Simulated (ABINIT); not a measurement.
**SiC (Moissanite 3C): the gap against temperature**

How much does zero-point motion change the gap of SiC (Moissanite 3C)?

Calculated with ABINIT 10.8.3; DFT LDA, scalar-relativistic, plane waves, PseudoDojo norm-conserving pseudopotentials.

**What experiment says.**

“On melting of silicon carbide under pressure” (2012, arxiv:1210.3244) quotes from earlier work for SiC, 3C polytype (zincblende) (single crystals from silicon oxide and carbon black reaction at 2800 K, annealed in air): lattice constant a (a of cubic 3C-SiC starting crystals) 4.357 Å [Starting-material characterisation; no method, uncertainty or temperature given].

“Insight into the structural, elastic and electronic properties of a new orthorhombic 6O-SiC polytype” (2020, pmc:7200658) quotes from earlier work for SiC, cubic 3C zincblende (literature value): band gap (indirect gap) 2.4 eV [literature value; measurement temperature and method not stated]; Raman mode (TO) 796 cm⁻¹ at 300 K [natural crystal in rock pores].

For SiC, 3C (beta, cubic zinc blende) (literature average; scatter up to 0.2), “Infrared properties of SiC particles” (1999, arxiv:astro-ph/9903031) quotes earlier work: ε∞ (high-frequency dielectric constant) 6.49 [average of published experimental values; polytype label garbled in the row, 3C inferred …].

“Optical properties of silicon carbide for astrophysical applications I. New laboratory infrared reflectance spectra and optical constants” (2008, arxiv:0803.1210) reports for SiC, 3C (zinc blende), by FTIR reflectance, classical dispersion analysis (high-purity CVD 3C-SiC wafer, 292 K): infrared mode (TO at Gamma) about 797.5 cm⁻¹ [TO position from reflectance band and dispersion fit; imperfect surface polish].

Report form: the programs' logs are mostly left out.

## Step 1: The starting structure

Symmetry: F-43m, No. 216, cubic system. Conventional cell: a = 4.358 Å, b = 4.358 Å, c = 4.358 Å, α = 90.00°, β = 90.00°, γ = 90.00°. Nearest to Si lie 4 C at 1.89 Å. Nearest to C lie 4 Si at 1.89 Å. Farther neighbours are not listed.

## Step 2: A probe with smearing

A first run with smearing and empty bands tells whether the crystal has a gap, which decides between fixed occupations and smearing later on.

File probe.abi:

```
# ground state
tolvrs 1.0d-08
prtden 1
prtwf 1
prtpot 1

# basis, mesh and filling
ecut 37.0
ngkpt 8 8 8
nshiftk 1
shiftk 0.0 0.0 0.0
istwfk *1
occopt 7
tsmear 0.005
nband 9
nstep 100
diemac 9.0
prtebands 0
prtgsr 0
useylm 1

# cell and atoms
acell 5.82332589 5.82332589 5.82332589
rprim 
    -0.7071067812 0.0 0.7071067812
    0.0 0.7071067812 0.7071067812
    -0.7071067812 0.7071067812 0.0
ntypat 2
znucl 14 6
natom 2
typat 1 2
xred 
    0.0 0.0 0.0
    0.25 0.25 0.25
pp_dirpath "./pseudo"
pseudos "Si.upf, C.upf"
```

The run is started by

```
> OMP_NUM_THREADS=1 mpirun -n 8 abinit probe.abi > probe.log
```

It took 2.6 s on 8 MPI ranks of Arm Neoverse V2, shared host; 19 s of CPU time.

Numbers from this step:

```yaml
volume_per_atom: 10.35 Å³
pressure: -5.208 GPa
gap_on_the_k_mesh: 1.327 eV
```

A gap of 1.3 eV opens on this mesh, so the crystal is taken as an insulator; the printed pressure holds the stress of the finite basis too.

## Step 3: Relaxation

The harmonic expansion needs vanishing forces, and a free crystal bears no stress, so cell and atoms are brought to rest. Stress is more sensitive to the basis than forces are: the last 3 Ha under the cutoff are smoothed with ecutsm, and the cutoff is raised above that of the later runs.

File relax.abi:

```
# relaxation
ionmov 2
optcell 2
dilatmx 1.08
ntime 40
tolmxf 1.0d-05
tolvrs 1.0d-14
prtwf 0
prtden 0
chksymtnons 0

# basis, mesh and filling
ecut 46.0
ecutsm 3.0
ngkpt 10 10 10
nshiftk 1
shiftk 0.0 0.0 0.0
istwfk *1
occopt 1
nband 4
nstep 100
diemac 9.0
prtebands 0
prtgsr 0
useylm 1

# cell and atoms
acell 5.82332589 5.82332589 5.82332589
rprim 
    -0.7071067812 0.0 0.7071067812
    0.0 0.7071067812 0.7071067812
    -0.7071067812 0.7071067812 0.0
ntypat 2
znucl 14 6
natom 2
typat 1 2
xred 
    0.0 0.0 0.0
    0.25 0.25 0.25
pp_dirpath "./pseudo"
pseudos "Si.upf, C.upf"
```

The run is started by

```
> OMP_NUM_THREADS=1 mpirun -n 8 abinit relax.abi > relax.log
```

Elapsed: 9.1 s, on 8 MPI ranks.

The steps of the relaxation:

```
step  energy less that of the first step (eV)  largest force (eV/Å)  volume (Å³)
   1                                   0.0000                0.0000        20.69
   2                                  -0.0063                0.0000        20.38
   3                                  -0.0071                0.0000        20.23
   4                                  -0.0071                0.0000        20.24
```

```
conventional cell, symmetrised  before  after  change
                         a (Å)   4.358  4.326  -0.7 %
                         b (Å)   4.358  4.326  -0.7 %
                         c (Å)   4.358  4.326  -0.7 %
              volume (Å³/atom)   10.35  10.12  -2.2 %
```

The relaxed structure:

```xyz
2
Lattice="-2.1629 0.0000 2.1629 0.0000 2.1629 2.1629 -2.1629 2.1629 0.0000" Properties=species:S:1:pos:R:3 pbc="T T T"
Si    0.0000    0.0000    0.0000
C    -1.0814    1.0814    1.0814
```

Read from the output:

```yaml
volume_per_atom: 10.12 Å³
pressure: -3.34e-4 GPa
```

The volume changes by -2.2 % in this run and stands -2.2 % from the first cell.

## Step 4: Ground state

The response is built on these wavefunctions, so the potential is converged far more tightly than an energy would need.

File gs.abi:

```
# ground state
tolvrs 1.0d-16
prtden 1
prtwf 1
prtpot 1

# basis, mesh and filling
ecut 37.0
ngkpt 12 12 12
nshiftk 1
shiftk 0.0 0.0 0.0
istwfk *1
occopt 1
nband 4
nstep 100
diemac 9.0
prtebands 0
prtgsr 0
useylm 1

# cell and atoms
acell 5.780194036 5.780194036 5.780194036
rprim 
    -0.7071067812 0.0 0.7071067812
    0.0 0.7071067812 0.7071067812
    -0.7071067812 0.7071067812 0.0
ntypat 2
znucl 14 6
natom 2
typat 1 2
xred 
    0.0 0.0 0.0
    0.25 0.25 0.25
pp_dirpath "./pseudo"
pseudos "Si.upf, C.upf"
```

The run is started by

```
> OMP_NUM_THREADS=1 mpirun -n 8 abinit gs.abi > gs.log
```

It took 3 s on 8 MPI ranks.

This step gave:

| Item | Value |
| --- | --- |
| pressure | -0.3440 GPa |

The cell stands at -0.34 GPa: the relaxation ran with a smoothed and higher cutoff and on another k mesh.

## Step 5: Empty bands

Empty bands on the ground state's density check that the gap assumed so far is there in this cell.

File gap.abi:

```
# empty bands on the ground state's density
iscf -2
getden_filepath "gso_DEN"
tolwfr 1.0d-12
nbdbuf 2
prtwf 0

# basis, mesh and filling
ecut 37.0
ngkpt 12 12 12
nshiftk 1
shiftk 0.0 0.0 0.0
istwfk *1
occopt 1
nband 8
nstep 100
diemac 9.0
prtebands 0
prtgsr 0
useylm 1

# cell and atoms
acell 5.780194036 5.780194036 5.780194036
rprim 
    -0.7071067812 0.0 0.7071067812
    0.0 0.7071067812 0.7071067812
    -0.7071067812 0.7071067812 0.0
ntypat 2
znucl 14 6
natom 2
typat 1 2
xred 
    0.0 0.0 0.0
    0.25 0.25 0.25
pp_dirpath "./pseudo"
pseudos "Si.upf, C.upf"
```

The run is started by

```
> OMP_NUM_THREADS=1 mpirun -n 8 abinit gap.abi > gap.log
```

The job ended after 2.7 s (8 MPI ranks; 21 s of CPU time).

Numbers from this step:

```yaml
gap_on_the_k_mesh: 1.311 eV
```

In this cell the gap on the mesh is 1.3 eV, indirect (smallest direct 4.6 eV), so fixed occupations hold.

## Step 6: Linear response at Γ

The derivative of the wavefunctions by k comes first, since the response to a field is built on it; then the field and the displacements that symmetry doesn't supply are solved at q = 0.

It reads the wavefunctions written in step 4.

File dfpt_gamma.abi:

```
ndtset 2

# common to the responses
getwfk_filepath "gso_WFK"
kptopt 2
nqpt 1
qpt 0.0 0.0 0.0
asr 0
chneut 0

# d/dk
rfelfd1 2
rfdir1 1 1 1
iscf1 -3
tolwfr1 1.0d-20

# displacements, field
rfphon2 1
rfatpol2 1 2
rfdir2 1 1 1
rfelfd2 3
getddk2 1
tolvrs2 1.0d-10
prtwf2 0
prtpot2 1

# basis, mesh and filling
ecut 37.0
ngkpt 12 12 12
nshiftk 1
shiftk 0.0 0.0 0.0
istwfk *1
occopt 1
nband 4
nstep 100
diemac 9.0
prtebands 0
prtgsr 0
useylm 1

# cell and atoms
acell 5.780194036 5.780194036 5.780194036
rprim 
    -0.7071067812 0.0 0.7071067812
    0.0 0.7071067812 0.7071067812
    -0.7071067812 0.7071067812 0.0
ntypat 2
znucl 14 6
natom 2
typat 1 2
xred 
    0.0 0.0 0.0
    0.25 0.25 0.25
pp_dirpath "./pseudo"
pseudos "Si.upf, C.upf"
```

The run is started by

```
> OMP_NUM_THREADS=1 mpirun -n 8 abinit dfpt_gamma.abi > dfpt_gamma.log
```

Wall time 59 s (8 MPI ranks).

This step gave:

```yaml
miss_of_the_charge_sum_rule: 0.001506 e
largest_acoustic_frequency_at_the_zone_centre_before_the_sum_rule: 0.44 cm⁻¹
highest_optical_zone_centre_mode_no_lo_to_term: 798.0 cm⁻¹
lowest_optical_zone_centre_mode: 798.0 cm⁻¹
mean_high_frequency_dielectric_constant: 6.88
largest_born_charge_in_size_third_of_the_trace: 2.723 e
```

Born charge (rows field, columns displacement), before the sum rule (e), principal values of the symmetric part by kind of site:

```
atom  atoms with these values    low  middle   high   mean
 Si1                        1   2.72    2.72   2.72   2.72
  C2                        1  -2.72   -2.72  -2.72  -2.72
```

In full for Si1:

```
2.72 0.00 0.00
0.00 2.72 0.00
0.00 0.00 2.72
```

High-frequency dielectric tensor:

```
6.88 0.00 0.00
0.00 6.88 0.00
0.00 0.00 6.88
```

The acoustic modes at Γ come out as far as 0.4 cm⁻¹ from zero, where they should vanish, a small numerical error; the Born charges miss their sum rule by 0.0015 e, which is good.

## Step 7: Phonons on a q mesh

Linear response treats each wavevector of the 4×4×4 mesh in the unit cell; the first-order potentials are kept for the electron-phonon matrix elements.

File dfpt_q.abi:

```
ndtset 7

# wavevectors
qpt1 0.25 0.0 0.0
qpt2 0.5 0.0 0.0
qpt3 0.25 0.25 0.0
qpt4 0.5 0.25 0.0
qpt5 -0.25 0.25 0.0
qpt6 0.5 0.5 0.0
qpt7 -0.25 0.5 0.25

# displacements
getwfk_filepath "gso_WFK"
getwfq_filepath "gso_WFK"
kptopt 3
nqpt 1
rfphon 1
rfatpol 1 2
rfdir 1 1 1
tolvrs 1.0d-10
prtwf 0
prtpot 1

# basis, mesh and filling
ecut 37.0
ngkpt 12 12 12
nshiftk 1
shiftk 0.0 0.0 0.0
istwfk *1
occopt 1
nband 4
nstep 100
diemac 9.0
prtebands 0
prtgsr 0
useylm 1

# cell and atoms
acell 5.780194036 5.780194036 5.780194036
rprim 
    -0.7071067812 0.0 0.7071067812
    0.0 0.7071067812 0.7071067812
    -0.7071067812 0.7071067812 0.0
ntypat 2
znucl 14 6
natom 2
typat 1 2
xred 
    0.0 0.0 0.0
    0.25 0.25 0.25
pp_dirpath "./pseudo"
pseudos "Si.upf, C.upf"
```

The run is started by

```
> OMP_NUM_THREADS=1 mpirun -n 8 abinit dfpt_q.abi > dfpt_q.log
```

Wall time 10 min (8 MPI ranks).

Numbers from this step:

| Property | Result |
| --- | --- |
| lowest mode on the q mesh (acoustic ones at the zone centre apart) | 196.8 cm⁻¹ |

Frequencies (cm⁻¹) before the sum rule at the irreducible wavevectors but Γ, which is solved apart; negative means imaginary. Frequencies by wavevector:

```
 q (fractions)  star  mode 1  mode 2  mode 3  mode 4  mode 5  mode 6
      0.25 0 0     8   196.8   196.8   406.4   784.4   784.4   926.2
       0.5 0 0     4   260.5   260.5   615.5   772.7   772.7   841.4
   0.25 0.25 0     6   276.4   276.4   401.9   783.2   783.2   929.3
    0.5 0.25 0    24   328.6   405.6   544.2   769.3   777.1     864
  -0.25 0.25 0    12   288.8   399.4   489.1   765.7   788.5   881.8
     0.5 0.5 0     3   366.3   366.3   634.6   768.6   768.6   830.3
-0.25 0.5 0.25     6   402.8   464.1   537.8   743.9   780.1   860.8
```

## Step 8: Interpolated phonon bands

anaddb transforms the dynamical matrices to force constants, with the dipole-dipole part treated apart, and back along the path; points of the mesh come back as solved, but for the sum rule and, in polar crystals, the LO-TO term at Γ; the rest is interpolation.

File anaddb.abi:

```
ddb_filepath "all_DDB"
output_file "anaddb.abo"
outdata_prefix "anaddb"
ifcflag 1
ngqpt 4 4 4
nqshft 1
q1shft 0.0 0.0 0.0
asr 1
chneut 1
dipdip 1
dipquad 0
quadquad 0
enunit 0
eivec 0
nph1l 62
qph1l 
    0.0 5.0d-06 5.0d-06 1.0
    0.0 0.05 0.05 1.0
    0.0 0.1 0.1 1.0
    0.0 0.15 0.15 1.0
    0.0 0.2 0.2 1.0
    0.0 0.25 0.25 1.0
    0.0 0.3 0.3 1.0
    0.0 0.35 0.35 1.0
    0.0 0.4 0.4 1.0
    0.0 0.45 0.45 1.0
    0.0 0.5 0.5 1.0
    0.0 0.5125 0.4875 1.0
    0.0 0.525 0.475 1.0
    0.0 0.5375 0.4625 1.0
    0.0 0.55 0.45 1.0
    0.0 0.5625 0.4375 1.0
    0.0 0.575 0.425 1.0
    0.0 0.5875 0.4125 1.0
    0.0 0.6 0.4 1.0
    0.0 0.6125 0.3875 1.0
    0.0 0.625 0.375 1.0
    -0.375 0.375 0.0 1.0
    -0.3375 0.3375 0.0 1.0
    -0.3 0.3 0.0 1.0
    -0.2625 0.2625 0.0 1.0
    -0.225 0.225 0.0 1.0
    -0.1875 0.1875 0.0 1.0
    -0.15 0.15 0.0 1.0
    -0.1125 0.1125 0.0 1.0
    -0.075 0.075 0.0 1.0
    -0.0375 0.0375 0.0 1.0
    0.0 5.0d-06 0.0 1.0
    0.0 0.05 0.0 1.0
    0.0 0.1 0.0 1.0
    0.0 0.15 0.0 1.0
    0.0 0.2 0.0 1.0
    0.0 0.25 0.0 1.0
    0.0 0.3 0.0 1.0
    0.0 0.35 0.0 1.0
    0.0 0.4 0.0 1.0
    0.0 0.45 0.0 1.0
    0.0 0.5 0.0 1.0
    -0.025 0.5 0.025 1.0
    -0.05 0.5 0.05 1.0
    -0.075 0.5 0.075 1.0
    -0.1 0.5 0.1 1.0
    -0.125 0.5 0.125 1.0
    -0.15 0.5 0.15 1.0
    -0.175 0.5 0.175 1.0
    -0.2 0.5 0.2 1.0
    -0.225 0.5 0.225 1.0
    -0.25 0.5 0.25 1.0
    -0.225 0.5 0.275 1.0
    -0.2 0.5 0.3 1.0
    -0.175 0.5 0.325 1.0
    -0.15 0.5 0.35 1.0
    -0.125 0.5 0.375 1.0
    -0.1 0.5 0.4 1.0
    -0.075 0.5 0.425 1.0
    -0.05 0.5 0.45 1.0
    -0.025 0.5 0.475 1.0
    0.0 0.5 0.5 1.0
```

File mrgddb.in:

```
all_DDB
merged
8
dfpt_gammao_DS2_DDB
dfpt_qo_DS1_DDB
dfpt_qo_DS2_DDB
dfpt_qo_DS3_DDB
dfpt_qo_DS4_DDB
dfpt_qo_DS5_DDB
dfpt_qo_DS6_DDB
dfpt_qo_DS7_DDB
```

The run is started by

```
> mrgddb < mrgddb.in > mrgddb.log
> OMP_NUM_THREADS=1 anaddb anaddb.abi > anaddb.log
```

The job ended after 0.77 s (1 thread).

This step gave:

| Quantity | Value |
| --- | --- |
| lowest frequency on the path | 0 cm⁻¹ |

Anaddb, dipole-dipole term. Phonon branches along the path, in cm⁻¹:

```
    point  branch 1  branch 2  branch 3  branch 4  branch 5  branch 6
        Γ         0         0         0       798       798       974
  halfway       276       276       402       783       783       929
        X       366       366       635       769       769       830
  halfway       364       396       615       764       767       842
        U       353       447       568       760       763       862
jump to K       353       447       568       760       763       862
  halfway       230       323       420       776       796       905
        Γ         0         0         0       798       798       974
  halfway       197       197       406       784       784       926
        L       260       260       616       773       773       841
  halfway       328       391       562       767       772       862
        W       403       464       538       744       780       861
  halfway       384       405       597       754       774       848
        X       366       366       635       769       769       830
```

All branches are real along the path.

## Step 9: Sums over the zone

Sums over the zone need many more wavevectors than were solved, so the interpolation is sampled on a dense mesh.

File anaddb.abi:

```
ddb_filepath "all_DDB"
output_file "anaddb.abo"
outdata_prefix "anaddb"
ifcflag 1
ngqpt 4 4 4
nqshft 1
q1shft 0.0 0.0 0.0
asr 1
chneut 1
dipdip 1
dipquad 0
quadquad 0
prtdos 2
ng2qpt 18 18 18
dosdeltae 4.5563e-06
ntemper 11
temperinc 100.0
tempermin 0.0
```

The run is started by

```
> OMP_NUM_THREADS=1 anaddb anaddb.abi > anaddb.log
```

Run time: 5.5 s. Hardware: 1 thread.

Numbers from this step:

```yaml
share_of_modes_beyond_3i_cm_minus1_on_the_dense_interpolated_mesh: 0
zero_point_energy_per_atom: 111.4 meV
heat_capacity_at_300_k: 13.40 J/(mol atoms K)
vibrational_entropy_at_300_k: 8.4 J/(mol atoms K)
```

The phonon density of states has structure finer than the step of the table below, so its rows give means over 25 cm⁻¹, whole bins alone (the curve runs from 0 to 1020 cm⁻¹). Peaks (cm⁻¹: height): 366.0: 0.0146, 774.0: 0.106, 864.0: 0.0389.

Tetrahedra. The phonon density of states by wavenumber; means over each step:

```
wavenumber (cm⁻¹)  phonon density of states (1/cm⁻¹/cell)
               25                                  1.1e-5
               50                                  6.7e-5
               75                                  2.0e-4
              100                                  4.2e-4
              125                                  6.6e-4
              150                                 0.00104
              175                                 0.00151
              200                                 0.00219
              225                                 0.00322
              250                                 0.00522
              275                                 0.00831
              300                                 0.00938
              325                                  0.0106
              350                                  0.0126
              375                                  0.0117
              400                                 0.00773
              425                                 0.00716
              450                                 0.00616
              475                                 0.00251
              500                                 0.00354
              525                                 0.00669
              550                                  0.0111
              575                                 0.00521
              600                                 0.00235
              625                                  4.3e-4
              650                                       0
              675                                       0
              700                                       0
              725                                       0
              750                                 0.00747
              775                                  0.0614
              800                                  0.0112
              825                                  1.4e-4
              850                                  0.0102
              875                                  0.0183
              900                                 0.00553
              925                                 0.00346
              950                                 0.00204
              975                                  3.8e-4
             1000                                       0
```

Harmonic thermodynamic functions per atom, summed over the density of states scaled to three modes an atom; melting is ignored. Thermodynamic functions:

```
T (K)  F_vib (meV/atom)  S (J/mol-atom/K)  C_V (J/mol-atom/K)
    0             111.4                 0                   0
   50             111.3             0.066               0.242
  100             111.2             0.723               2.183
  200             108.9             4.045               8.166
  300             102.5               8.4                13.4
  400             91.46             12.78               16.98
  500             76.08             16.84               19.26
  600              56.7             20.49               20.74
  700             33.74             23.77               21.73
  800              7.55             26.71               22.42
  900            -21.54             29.39               22.91
 1000            -53.27             31.82               23.27
```

At 300 K the heat capacity has reached 54 % of the Dulong-Petit value.

## Step 10: Zone-centre analysis

anaddb reads the merged derivatives, imposes the acoustic sum rule and charge neutrality, and adds the LO-TO term along chosen directions.

File anaddb.abi:

```
ddb_filepath "gamma_DDB"
output_file "anaddb.abo"
outdata_prefix "anaddb"
asr 1
chneut 1
enunit 2
eivec 1
nph1l 1
qph1l 0.0 0.0 0.0 1.0
dieflag 1
nph2l 3
qph2l 
    1.0 0.0 0.0 0.0
    0.0 0.0 1.0 0.0
    1.0 1.0 1.0 0.0
```

File mrgddb.in:

```
gamma_DDB
merged
2
dfpt_gammao_DS2_DDB
gso_DDB
```

The run is started by

```
> mrgddb < mrgddb.in > mrgddb.log
> OMP_NUM_THREADS=1 anaddb anaddb.abi > anaddb.log
```

Run time: 0.56 s. Hardware: 1 thread.

Read from the output:

- mean static dielectric constant: 10.24
- highest mode moved by the LO-TO term: 973.7 cm⁻¹

No LO-TO term; unit eigenvectors of the mass-weighted matrix, from anaddb's displacements. Modes at Γ, with each element's share of the kinetic energy:

```
mode  frequency (cm⁻¹)  symmetry  Si %  C %
   1               0.0  acoustic    70   30
   2               0.0  acoustic    70   30
   3               0.0  acoustic    70   30
   4             798.0        T2    30   70
   5             798.0        T2    30   70
   6             798.0        T2    30   70
```

Displacements in mode 4 (798.0 cm⁻¹), the largest set to 1:
```
Si1  0.00  0.00  0.43
C2   0.00  0.00 -1.00
```

Trace of the oscillator strength, degenerate modes summed. Infrared lines, with heights relative to the strongest:

```
position (cm⁻¹)  lines merged  IR intensity, relative
            798             3                     100
```

Static dielectric tensor (ions relaxed, fixed cell):

```
10.24  0.00  0.00
 0.00 10.24  0.00
 0.00  0.00 10.24
```

## Step 11: Levels on a dense mesh

The self-energy needs states at k+q for every q of the fine mesh, and a few empty bands; the higher ones come from a Sternheimer equation.

File nscf.abi:

```
# bands on a dense mesh
iscf -2
getden_filepath "gso_DEN"
tolwfr 1.0d-16
nbdbuf 2
prtwf 1

# basis, mesh and filling
ecut 37.0
ngkpt 24 24 24
nshiftk 1
shiftk 0.0 0.0 0.0
istwfk *1
occopt 1
nband 12
nstep 100
diemac 9.0
prtebands 0
prtgsr 0
useylm 1

# cell and atoms
acell 5.780194036 5.780194036 5.780194036
rprim 
    -0.7071067812 0.0 0.7071067812
    0.0 0.7071067812 0.7071067812
    -0.7071067812 0.7071067812 0.0
ntypat 2
znucl 14 6
natom 2
typat 1 2
xred 
    0.0 0.0 0.0
    0.25 0.25 0.25
pp_dirpath "./pseudo"
pseudos "Si.upf, C.upf"
```

The run is started by

```
> OMP_NUM_THREADS=1 mpirun -n 8 abinit nscf.abi > nscf.log
```

Wall time 13 s (8 MPI ranks); 1.7 min of CPU time.

(Part 1 of 2 ends here.)

[Host names and launcher messages were left out of these logs when they were recorded.]

[Logs are printed without paths, hosts, clocks, repeated set-up lines and the standing remarks that a program may print on its own settings, such as how far it seeks lower states.]

[Hosts, paths, dates, database ids (printed as entryN), source tags and the programs' standing remarks are cut or masked in the printed files.]
